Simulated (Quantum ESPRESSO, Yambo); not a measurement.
A convergence test on TePb (Fm-3m).

```
Te Pb
1.0
     0.00000    3.23100    3.23100
     3.23100    0.00000    3.23100
     3.23100    3.23100    0.00000
Te Pb
1 1
Direct
  0.50000 0.50000 0.50000
  0.00000 0.00000 0.00000
```

The cell and positions come from the Crystallography Open Database and are kept as given unless a step says otherwise. Spin-orbit coupling is left out unless a run names it.

Program: Yambo 5.3.0; PBE start, 4×4×4 mesh, Godby-Needs plasmon pole.

| bands | screening cutoff (eV) | gap on the mesh (eV) |
| --- | --- | --- |
| 94 | 149.7 | 0.841 |
| 304 | 149.7 | 0.931 |
| 94 | 244.9 | 0.841 |

Q: If the two steps added up, what gap would 304 bands at 244.9 eV give? Do they add up?

From the first row, the second adds +0.090 eV and the third +0.000 eV, so the sum predicts 0.841 +0.090 +0.000 = 0.931 eV. The run gave 0.941 eV, +0.010 eV from that. The steps nearly add up here.

Limits: not at the basis limit; model gap, bands may invert with spin-orbit coupling; no spin-orbit coupling; coarse k mesh.

Measured cost of this study's runs, whether or not they are used above (PBE, TePb, 2 atoms, cutoff 88 Ry), all on 4 MPI ranks of Arm Neoverse V1, shared host:

| program | run | k-mesh | bands | wall time |
| --- | --- | --- | --- | --- |
| Quantum ESPRESSO's pw.x | SCF | 6×6×6 | – | 18 s |
| Quantum ESPRESSO's pw.x | states at fixed density | 4×4×4 | 304 | 64 s |

Each time is that of one step. Some steps read the files of earlier runs, which need not all be listed here.

[Paths, hosts, dates, memory and timing lines, banners, echoed tables and standing remarks are left out of the program output.]

[Logs are printed without paths, hosts, clocks, repeated set-up lines and the standing remarks that a program may print on its own settings, such as how far it seeks lower states.]

[Runs of the session that timed out or met a known fault of the program may be left out.]

[Hosts, paths, dates, database ids (printed as entryN), source tags and the programs' standing remarks are cut or masked in the printed files.]

[This study's Quantum ESPRESSO runs used version 7.5.]
